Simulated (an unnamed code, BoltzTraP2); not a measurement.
## Strain and the band edges of MoSe2

Wanted: volume and shear deformation potentials of MoSe2, with elastic constants from the same runs.

Main program and level: unnamed code; DFT PBE, scalar-relativistic, plane waves, PAW.

The experiments to compare with:

“Raman Scattering with infrared excitation resonant with MoSe2 indirect band gap” (2022, arxiv:2208.02505) reports for MoSe2, 2H, by FTIR transmission, Tauc procedure (commercial single crystal, 300 K): band gap (indirect gap from Tauc analysis of absorbance) 1.16 ± 0.02 eV [Tauc extrapolation of absorbance; indirect phonon-assisted edge, differs from the PL …].

The database entry behind the starting cell has ideal inner coordinates that were not refined, so it need not match the best structure at ambient conditions.

## 1. Set-up

It takes space group P6_3/mmc (No. 194, hexagonal). The conventional cell has a = 3.288 Å, b = 3.288 Å, c = 12.900 Å, α = 90.00°, β = 90.00°, γ = 120.00°. Mo has 6 Se at 2.49 Å nearest. Se has 3 Mo at 2.49 Å nearest. Farther neighbours and most contacts between anions are not listed.

## 2. Run at the given cell

The cell keeps its given size, so that the results do not carry the functional's error in volume. The ions relax in it.

Contents of input.yaml:

```yaml
crystal:
  lattice:
    - [3.288, 0.0, 0.0]
    - [-1.644, 2.847492, 0.0]
    - [0.0, 0.0, 12.9]
  atoms:
    - { symbol: Mo, position: [0.333333, 0.666667, 0.25] }
    - { symbol: Mo, position: [0.666667, 0.333333, 0.75] }
    - { symbol: Se, position: [0.333333, 0.666667, 0.625] }
    - { symbol: Se, position: [0.666667, 0.333333, 0.125] }
    - { symbol: Se, position: [0.333333, 0.666667, 0.875] }
    - { symbol: Se, position: [0.666667, 0.333333, 0.375] }
kpoints:
  mp_grid: { grid: [9, 9, 2] }
hamiltonian:
  xc: pbe
scf:
  occupations: { method: gaussian, width: 0.02 }
output:
  forces: true
  stress: true
  eigenvalues: true
  populations: true
relax:
  adjacent_minimum: "off"
  f_tol: 0.001
  max_steps: 60
```

Run with:

```
dft run input.yaml --threads 4 --pin off --max-ram 9216MiB --backend cpu --events-out ev --progress --plain --runs-dir out
```

Numbers of over 12 decimals in the logs are rounded to 6 here.

Log:

```text
[...]
- { symbol: Se, position: [0.666667, 0.333333, 0.120334] }
    - { symbol: Se, position: [0.333333, 0.666667, 0.879666] }
    - { symbol: Se, position: [0.666667, 0.333333, 0.379666] }
--- Löwdin populations: 6 sites ---
  site symbol       q [e]
     0     Mo     13.7648
     1     Mo     13.7648
     2     Se     16.0339
     3     Se     16.0339
     4     Se     16.0339
     5     Se     16.0339
  spilling = 0.003638 (of n_electrons = 92.000000)
[key lines of the parts left out:]
SCF converged after 2 iterations
Free energy (F): -31792.348681 eV
Fermi energy:    12.917181 eV
P = ⅓ Tr σ = 2.9300 GPa (29.300 kbar)
```

Wall time 10 s (4 threads of Arm Neoverse V2, shared host); peak memory 0.62 GiB; 40 s of CPU time.

The steps of the relaxation:

```
step  energy less that of the first step (eV)  largest force component (eV/Å)
   1                                   0.0000                          1.1024
   2                                  -0.0052                          0.9757
   3                                  -0.1294                          0.0088
   4                                  -0.1294                          0.0089
   5                                  -0.1294                          0.0004
   6                                  -0.1294                          0.0004
```

The run keeps the 24 symmetry operations that it works with, so distortions that break them were not tested.

The atoms that moved most (Å):

```
atom     dx     dy      dz  length
 Se5  0.000  0.000   0.060   0.060
 Se3  0.000  0.000  -0.060   0.060
 Se4  0.000  0.000  -0.060   0.060
 Se6  0.000  0.000   0.060   0.060
```

Final coordinates:

```cif
data_structure
_symmetry_space_group_name_H-M 'P 1'
_symmetry_Int_Tables_number 1
_cell_length_a 3.2880
_cell_length_b 3.2880
_cell_length_c 12.9000
_cell_angle_alpha 90.000
_cell_angle_beta 90.000
_cell_angle_gamma 120.000
_cell_volume 120.78
loop_
_atom_site_label
_atom_site_type_symbol
_atom_site_fract_x
_atom_site_fract_y
_atom_site_fract_z
_atom_site_occupancy
Mo1 Mo 0.33333 0.66667 0.25000 1
Mo2 Mo 0.66667 0.33333 0.75000 1
Se3 Se 0.33333 0.66667 0.62033 1
Se4 Se 0.66667 0.33333 0.12033 1
Se5 Se 0.33333 0.66667 0.87967 1
Se6 Se 0.66667 0.33333 0.37967 1
```

Numbers from this step:

```
free energy                         : -31792.3487 eV
pressure                            : 2.930 GPa
energy per atom                     : -5298.7248 eV
volume per atom                     : 20.13 Å³
VBM k                               : 0, 0, 0
CBM k                               : 0.1111, 0.2222, 0
gap on the ground-state mesh        : 0.9140 eV
direct gap on the ground-state mesh : 1.442 eV
```

The relaxation ends 22 meV an atom lower, with a largest force component of 3.9e-4 eV/Å.

## 3. Effective masses

Central differences along 13 directions give the curvature at each extremum. Two step lengths are used, which the caption names.

Contents of input.yaml:

```yaml
crystal:
  lattice:
    - [3.2880002727, 0.0, 0.0]
    - [-1.6440001364, 2.8474917638, 0.0]
    - [0.0, 0.0, 12.9]
  atoms:
    - { symbol: Mo, position: [0.3333333333, 0.6666666667, 0.25] }
    - { symbol: Mo, position: [0.6666666667, 0.3333333333, 0.75] }
    - { symbol: Se, position: [0.3333333333, 0.6666666667, 0.6203337888] }
    - { symbol: Se, position: [0.6666666667, 0.3333333333, 0.1203337888] }
    - { symbol: Se, position: [0.3333333333, 0.6666666667, 0.8796662112] }
    - { symbol: Se, position: [0.6666666667, 0.3333333333, 0.3796662112] }
kpoints:
  mp_grid: { grid: [9, 9, 2] }
hamiltonian:
  xc: pbe
scf:
  occupations: { method: gaussian, width: 0.01 }
  n_extra_bands: 12
output:
  eigenvalues: true
  eigenstates:
    kpoints:
      - [0.183662871, 0.183662871, 0.0]
      - [0.187849283, 0.181569665, 0.0]
      - [0.183662871, 0.18728841, 0.0]
      - [0.183662871, 0.183662871, 0.01642479]
      - [0.186623111, 0.184746394, 0.0]
      - [0.186623111, 0.179619107, 0.0]
      - [0.186623111, 0.182182751, 0.01161408]
      - [0.186623111, 0.182182751, -0.01161408]
      [... 204 more points cut here ...]
checkpoint:
  read: start.run
  write: ck
  compress: false
  write_wavefunctions: false
  write_every: 100000
```

Log:

```text
Warning: checkpoint.read: basis.xc_grid differs: saved 2, current 1 (points along each axis for each point of the dense box; where the key is left out runs that use forces, runs that use the stress, dielectric runs by a finite field, finite-displacement phonons, runs of phonons.displacement_patterns under a GGA or a meta-GGA, phonons by method: dfpt, dielectric runs by the response, runs on support functions, runs on [...]
[...]
--- Band table (eV; the first three rows and the last of 24) ---
  k-point 0: bands = [... 42 lower, 11.0020, 11.3533, 11.6987, 12.4607, 14.9480, 14.9480, 15.0222, 15.0222, ... 8 higher]
  k-point 1: bands = [... 42 lower, 10.9765, 10.9765, 12.2859, 12.2859, 14.9656, 14.9656, 14.9656, 14.9656, ... 8 higher]
  k-point 2: bands = [... 42 lower, 10.9672, 11.3881, 11.8586, 12.1705, 14.5484, 14.5940, 14.6999, 14.7902, ... 8 higher]
  k-point 23: bands = [... 42 lower, 9.8917, 9.8917, 12.0718, 12.0718, 13.6395, 13.6395, 14.5733, 14.5733, ... 8 higher]
[key lines of the parts left out:]
SCF converged after 2 iterations
Free energy (F): -31792.348669 eV
Fermi energy:    12.917583 eV
```

Run time: 13 s. Hardware: 4 threads; peak memory 0.96 GiB; 50 s of CPU time.

This step gave:

```yaml
gap: 0.8065 eV
least_direct_gap_at_the_extrema: 1.442 eV
```

Principal masses from central differences at 0.008 and 0.03 1/Å; none where several bands meet, where no mass tensor could be fitted or where the gap at the point is too small for a parabola. Band extrema:

```
      band     point      k1      k2  k3  valleys in the zone  degeneracy  E - E_VBM (eV)  direct gap there (eV)  m1 (m_e)  m2 (m_e)  m3 (m_e)  DOS mass of one valley (m_e)  conductivity mass (m_e)  non-parabolicity (1/eV)
conduction  Γ-K 0.55  0.1837  0.1837   0                    6           1          0.8065                  1.838     0.482     0.495     0.703                         0.552                    0.544                        -
conduction         K  0.3333  0.3333   0                    2           2           1.174                  1.442         -         -         -                             -                        -                        -
   valence         Γ       0       0   0                    1           1               0                  2.487     0.811     0.811      1.47                         0.988                    0.953                        -
   valence         K  0.3333  0.3333   0                    2           1         -0.2678                  1.442     0.641     0.641      1.26                         0.804                    0.767                        -
```

The refined gap is 0.806 eV, 108 meV under the value on the ground-state mesh, which misses an extremum.

## 4. Strained cell: uniform, +0.5 %

Uniform scaling of the cell gives the volume potentials and the stiffness against it.

The cell differs from the one that the last finished run ended in (a 3.288 → 3.304 Å, b 3.288 → 3.304 Å, c 12.900 → 12.964 Å).

Contents of input.yaml:

```yaml
crystal:
  lattice:
    - [3.3044402741, 0.0, 0.0]
    - [-1.652220137, 2.8617292226, 0.0]
    - [0.0, 0.0, 12.9645]
  atoms:
    - { symbol: Mo, position: [0.3333333333, 0.6666666667, 0.25] }
    - { symbol: Mo, position: [0.6666666667, 0.3333333333, 0.75] }
    - { symbol: Se, position: [0.3333333333, 0.6666666667, 0.6203337888] }
    - { symbol: Se, position: [0.6666666667, 0.3333333333, 0.1203337888] }
    - { symbol: Se, position: [0.3333333333, 0.6666666667, 0.8796662112] }
    - { symbol: Se, position: [0.6666666667, 0.3333333333, 0.3796662112] }
kpoints:
  mp_grid: { grid: [9, 9, 2] }
hamiltonian:
  xc: pbe
scf:
  occupations: { method: gaussian, width: 0.01 }
  n_extra_bands: 9
output:
  forces: true
  stress: true
  eigenvalues: true
  eigenstates:
    kpoints:
      - [-0.367325742, 0.183662871, 0.0]
      - [-0.183662871, -0.183662871, 0.0]
      - [-0.183662871, 0.367325742, 0.0]
      - [0.333333333, 0.333333333, 0.0]
      - [0.0, 0.0, 0.0]
  write_potential: true
  volumetric_format: npy
relax:
  adjacent_minimum: "off"
  f_tol: 0.002
  max_steps: 30
```

Log:

```text
[...]
Crystal: 6 atoms, lattice volume = 122.598 Å³
Basis set: ecut = 420 eV, 2443 PW (Γ), exchange–correlation on 48×48×180 points (8 copies of the dense FFT grid, shifted against one another)
Bands: 55, of which v1, the nominal top of the filled ones, is band 46 counted from 1 (45 counted from 0)
Symmetry: 24 space group operations
[...]
F+E_penalty+E_count = -31792.37654739 eV   max|allowed force component| = 6.382e-6 eV/Å
  atoms:
    - { symbol: Mo, position: [0.333333, 0.666667, 0.250000] }
    - { symbol: Mo, position: [0.666667, 0.333333, 0.750000] }
    - { symbol: Se, position: [0.333333, 0.666667, 0.621347] }
    - { symbol: Se, position: [0.666667, 0.333333, 0.121347] }
    - { symbol: Se, position: [0.333333, 0.666667, 0.878653] }
    - { symbol: Se, position: [0.666667, 0.333333, 0.378653] }
[key lines of the parts left out:]
SCF converged after 4 iterations
Free energy (F): -31792.376547 eV
Fermi energy:    12.676079 eV
P = ⅓ Tr σ = 1.9845 GPa (19.845 kbar)
```

Wall time 9.8 s (4 threads); peak memory 0.61 GiB; 37 s of CPU time.

Step by step:

```
step  energy less that of the first step (eV)  largest force component (eV/Å)
   1                                   0.0000                          0.2174
   2                                   0.0039                          0.2888
   3                                  -0.0057                          0.0037
   4                                  -0.0057                          0.0023
   5                                  -0.0057                          0.0000
```

Relaxation step 2 was tried and not accepted.

Forces are held to the 24 operations that the run works with; a distortion that breaks them can't arise in this run.

The atoms that moved most (Å):

```
atom     dx     dy      dz  length
 Se3  0.000  0.000   0.013   0.013
 Se4  0.000  0.000   0.013   0.013
 Se6  0.000  0.000  -0.013   0.013
 Se5  0.000  0.000  -0.013   0.013
```

The relaxed structure:

```xyz
6
Lattice="3.3044 0.0000 0.0000 -1.6522 2.8617 0.0000 0.0000 0.0000 12.9645" Properties=species:S:1:pos:R:3 pbc="T T T"
Mo    0.0000    1.9078    3.2411
Mo    1.6522    0.9539    9.7234
Se    0.0000    1.9078    8.0555
Se    1.6522    0.9539    1.5732
Se    0.0000    1.9078   11.3913
Se    1.6522    0.9539    4.9090
```

From the run's Fermi level; bands 1 to 46 are filled. Levels at the listed points:

```
     k1       k2  k3  band 44 (eV)  band 45 (eV)  band 46 (eV)  band 47 (eV)  band 48 (eV)  band 49 (eV)
-0.3673   0.1837   0        -1.942        -1.563         -1.52        0.3642         1.198          1.26
-0.1837  -0.1837   0        -1.942        -1.563         -1.52        0.3642         1.198          1.26
-0.1837   0.3673   0        -1.942        -1.563         -1.52        0.3642         1.198          1.26
 0.3333   0.3333   0        -2.829       -0.9474       -0.7548        0.6454        0.6454         1.203
      0        0   0        -1.518        -1.249       -0.4648         1.975         1.975         2.042
```

The pressure is 1.98 GPa.

## 5. Strained cell: uniform, -0.5 %

The opposite sign, so that central differences cancel the even orders.

The cell differs from the one that the last finished run ended in (a 3.304 → 3.272 Å, b 3.304 → 3.272 Å, c 12.964 → 12.835 Å).

Changes to input.yaml since step 4:

```diff
@@ -2,5 +2,5 @@
   lattice:
-    - [3.3044402741, 0.0, 0.0]
-    - [-1.652220137, 2.8617292226, 0.0]
-    - [0.0, 0.0, 12.9645]
+    - [3.2715602714, 0.0, 0.0]
+    - [-1.6357801357, 2.833254305, 0.0]
+    - [0.0, 0.0, 12.8355]
   atoms:
```

Log:

```text
[...]
Crystal: 6 atoms, lattice volume = 118.974 Å³
Basis set: ecut = 420 eV, 2347 PW (Γ), exchange–correlation on 48×48×180 points (8 copies of the dense FFT grid, shifted against one another)
Bands: 55, of which v1, the nominal top of the filled ones, is band 46 counted from 1 (45 counted from 0)
Symmetry: 24 space group operations
[...]
F+E_penalty+E_count = -31792.31004394 eV   max|allowed force component| = 3.307e-6 eV/Å
  atoms:
    - { symbol: Mo, position: [0.333333, 0.666667, 0.250000] }
    - { symbol: Mo, position: [0.666667, 0.333333, 0.750000] }
    - { symbol: Se, position: [0.333333, 0.666667, 0.619318] }
    - { symbol: Se, position: [0.666667, 0.333333, 0.119318] }
    - { symbol: Se, position: [0.333333, 0.666667, 0.880682] }
    - { symbol: Se, position: [0.666667, 0.333333, 0.380682] }
[key lines of the parts left out:]
SCF converged after 4 iterations
Free energy (F): -31792.310044 eV
Fermi energy:    13.164546 eV
P = ⅓ Tr σ = 3.9484 GPa (39.484 kbar)
```

The job ended after 8.5 s (4 threads; peak memory 0.6 GiB).

Step by step:

```
step  energy less that of the first step (eV)  largest force component (eV/Å)
   1                                   0.0000                          0.2276
   2                                   0.0015                          0.2497
   3                                  -0.0059                          0.0035
   4                                  -0.0059                          0.0000
```

Relaxation step 2 was tried and not accepted.

The run keeps the 24 symmetry operations that it works with, so distortions that break them were not tested.

The atoms that moved most (Å):

```
atom     dx     dy      dz  length
 Se5  0.000  0.000   0.013   0.013
 Se6  0.000  0.000   0.013   0.013
 Se4  0.000  0.000  -0.013   0.013
 Se3  0.000  0.000  -0.013   0.013
```

The relaxed structure:

```
Mo Se
1.0
     3.27156    0.00000    0.00000
    -1.63578    2.83325    0.00000
     0.00000    0.00000   12.83550
Mo Se
2 4
Direct
  0.33333 0.66667 0.25000
  0.66667 0.33333 0.75000
  0.33333 0.66667 0.61932
  0.66667 0.33333 0.11932
  0.33333 0.66667 0.88068
  0.66667 0.33333 0.38068
```

From the run's Fermi level; bands 1 to 46 are filled. Levels at the listed points:

```
     k1       k2  k3  band 44 (eV)  band 45 (eV)  band 46 (eV)  band 47 (eV)  band 48 (eV)  band 49 (eV)
-0.3673   0.1837   0        -1.932        -1.533        -1.455        0.3341         1.281         1.316
-0.1837  -0.1837   0        -1.932        -1.533        -1.455        0.3341         1.281         1.316
-0.1837   0.3673   0        -1.932        -1.533        -1.455        0.3341         1.281         1.316
 0.3333   0.3333   0        -2.831       -0.9242       -0.6953        0.7883        0.7883         1.126
      0        0   0        -1.613        -1.187       -0.4483         2.086         2.086         2.168
```

The pressure is 3.95 GPa.

First to last step the energy falls by 0.006 eV; the largest move, 0.013 Å, is that of Se5 and 3 other atoms alike.

## 6. Strained cell: along x, +0.5 %

A stretch along x gives the potentials and stresses for that axis.

The cell differs from the one that the last finished run ended in (a 3.272 → 3.304 Å, b 3.272 → 3.292 Å, c 12.835 → 12.900 Å).

Changes to input.yaml since step 5:

```diff
@@ -2,5 +2,5 @@
   lattice:
-    - [3.2715602714, 0.0, 0.0]
-    - [-1.6357801357, 2.833254305, 0.0]
-    - [0.0, 0.0, 12.8355]
+    - [3.3044402741, 0.0, 0.0]
+    - [-1.652220137, 2.8474917638, 0.0]
+    - [0.0, 0.0, 12.9]
   atoms:
```

Log:

```text
[...]
Crystal: 6 atoms, lattice volume = 121.381 Å³
Basis set: ecut = 420 eV, 2411 PW (Γ), exchange–correlation on 48×48×180 points (8 copies of the dense FFT grid, shifted against one another)
Bands: 55, of which v1, the nominal top of the filled ones, is band 46 counted from 1 (45 counted from 0)
Symmetry: 8 space group operations
[...]
F+E_penalty+E_count = -31792.35791322 eV   max|allowed force component| = 1.448e-3 eV/Å
  atoms:
    - { symbol: Mo, position: [0.333476, 0.666952, 0.25] }
    - { symbol: Mo, position: [0.666524, 0.333048, 0.75] }
    - { symbol: Se, position: [0.332863, 0.665727, 0.620552] }
    - { symbol: Se, position: [0.667137, 0.334273, 0.120552] }
    - { symbol: Se, position: [0.332863, 0.665727, 0.879448] }
    - { symbol: Se, position: [0.667137, 0.334273, 0.379448] }
[key lines of the parts left out:]
SCF converged after 5 iterations
Free energy (F): -31792.357913 eV
Fermi energy:    12.842757 eV
P = ⅓ Tr σ = 2.5279 GPa (25.279 kbar)
```

Elapsed: 16 s, on 4 threads; peak memory 0.7 GiB.

Hardly anything moved in the relaxation; the energy changed by under 0.2 meV an atom.

From the run's Fermi level; bands 1 to 46 are filled. Levels at the listed points:

```
     k1       k2  k3  band 44 (eV)  band 45 (eV)  band 46 (eV)  band 47 (eV)  band 48 (eV)  band 49 (eV)
-0.3673   0.1837   0        -1.954        -1.547        -1.493        0.3541          1.22         1.278
-0.1837  -0.1837   0        -1.944        -1.566        -1.515        0.3505         1.221         1.261
-0.1837   0.3673   0        -1.944        -1.566        -1.515        0.3505         1.221         1.261
 0.3333   0.3333   0        -2.821       -0.9467       -0.7411        0.6769        0.6778         1.173
      0        0   0        -1.544        -1.212       -0.4535         1.984         2.012         2.058
```

## 7. Strained cell: along x, -0.5 %

The same strain reversed: the difference of the two runs gives the linear term.

The cell differs from the one that the last finished run ended in (a 3.304 → 3.272 Å, b 3.292 → 3.284 Å, γ 120.1 → 119.9°).

Changes to input.yaml since step 6:

```diff
@@ -2,4 +2,4 @@
   lattice:
-    - [3.3044402741, 0.0, 0.0]
-    - [-1.652220137, 2.8474917638, 0.0]
+    - [3.2715602714, 0.0, 0.0]
+    - [-1.6357801357, 2.8474917638, 0.0]
     - [0.0, 0.0, 12.9]
```

Log:

```text
[...]
Crystal: 6 atoms, lattice volume = 120.173 Å³
Basis set: ecut = 420 eV, 2387 PW (Γ), exchange–correlation on 48×48×180 points (8 copies of the dense FFT grid, shifted against one another)
Bands: 55, of which v1, the nominal top of the filled ones, is band 46 counted from 1 (45 counted from 0)
Symmetry: 8 space group operations
[...]
F+E_penalty+E_count = -31792.33595221 eV   max|allowed force component| = 1.846e-3 eV/Å
  atoms:
    - { symbol: Mo, position: [0.333242, 0.666483, 0.25] }
    - { symbol: Mo, position: [0.666758, 0.333517, 0.75] }
    - { symbol: Se, position: [0.333748, 0.667496, 0.620120] }
    - { symbol: Se, position: [0.666252, 0.332504, 0.120120] }
    - { symbol: Se, position: [0.333748, 0.667496, 0.879880] }
    - { symbol: Se, position: [0.666252, 0.332504, 0.379880] }
[key lines of the parts left out:]
SCF converged after 5 iterations
Free energy (F): -31792.335952 eV
Fermi energy:    12.990342 eV
P = ⅓ Tr σ = 3.3508 GPa (33.508 kbar)
```

Run time: 15 s. Hardware: 4 threads; peak memory 0.69 GiB.

No atom moved by 0.005 Å in the relaxation.

From the run's Fermi level; bands 1 to 46 are filled. Levels at the listed points:

```
     k1       k2  k3  band 44 (eV)  band 45 (eV)  band 46 (eV)  band 47 (eV)  band 48 (eV)  band 49 (eV)
-0.3673   0.1837   0        -1.935        -1.546        -1.481        0.3481         1.261         1.294
-0.1837  -0.1837   0        -1.937        -1.527        -1.458        0.3518         1.261         1.319
-0.1837   0.3673   0        -1.937        -1.527        -1.458        0.3518         1.261         1.319
 0.3333   0.3333   0        -2.827         -0.92       -0.7055        0.7589          0.76         1.161
      0        0   0        -1.582        -1.223       -0.4578         2.052         2.081         2.128
```

[end of part 1 of 2]

[Launcher and loader lines and one remark on files are left out of these logs.]

[Logs are printed without paths, hosts, clocks, repeated set-up lines and the standing remarks that a program may print on its own settings, such as how far it seeks lower states.]

[Hosts, paths, dates, database ids (printed as entryN), source tags and the programs' standing remarks are cut or masked in the printed files.]
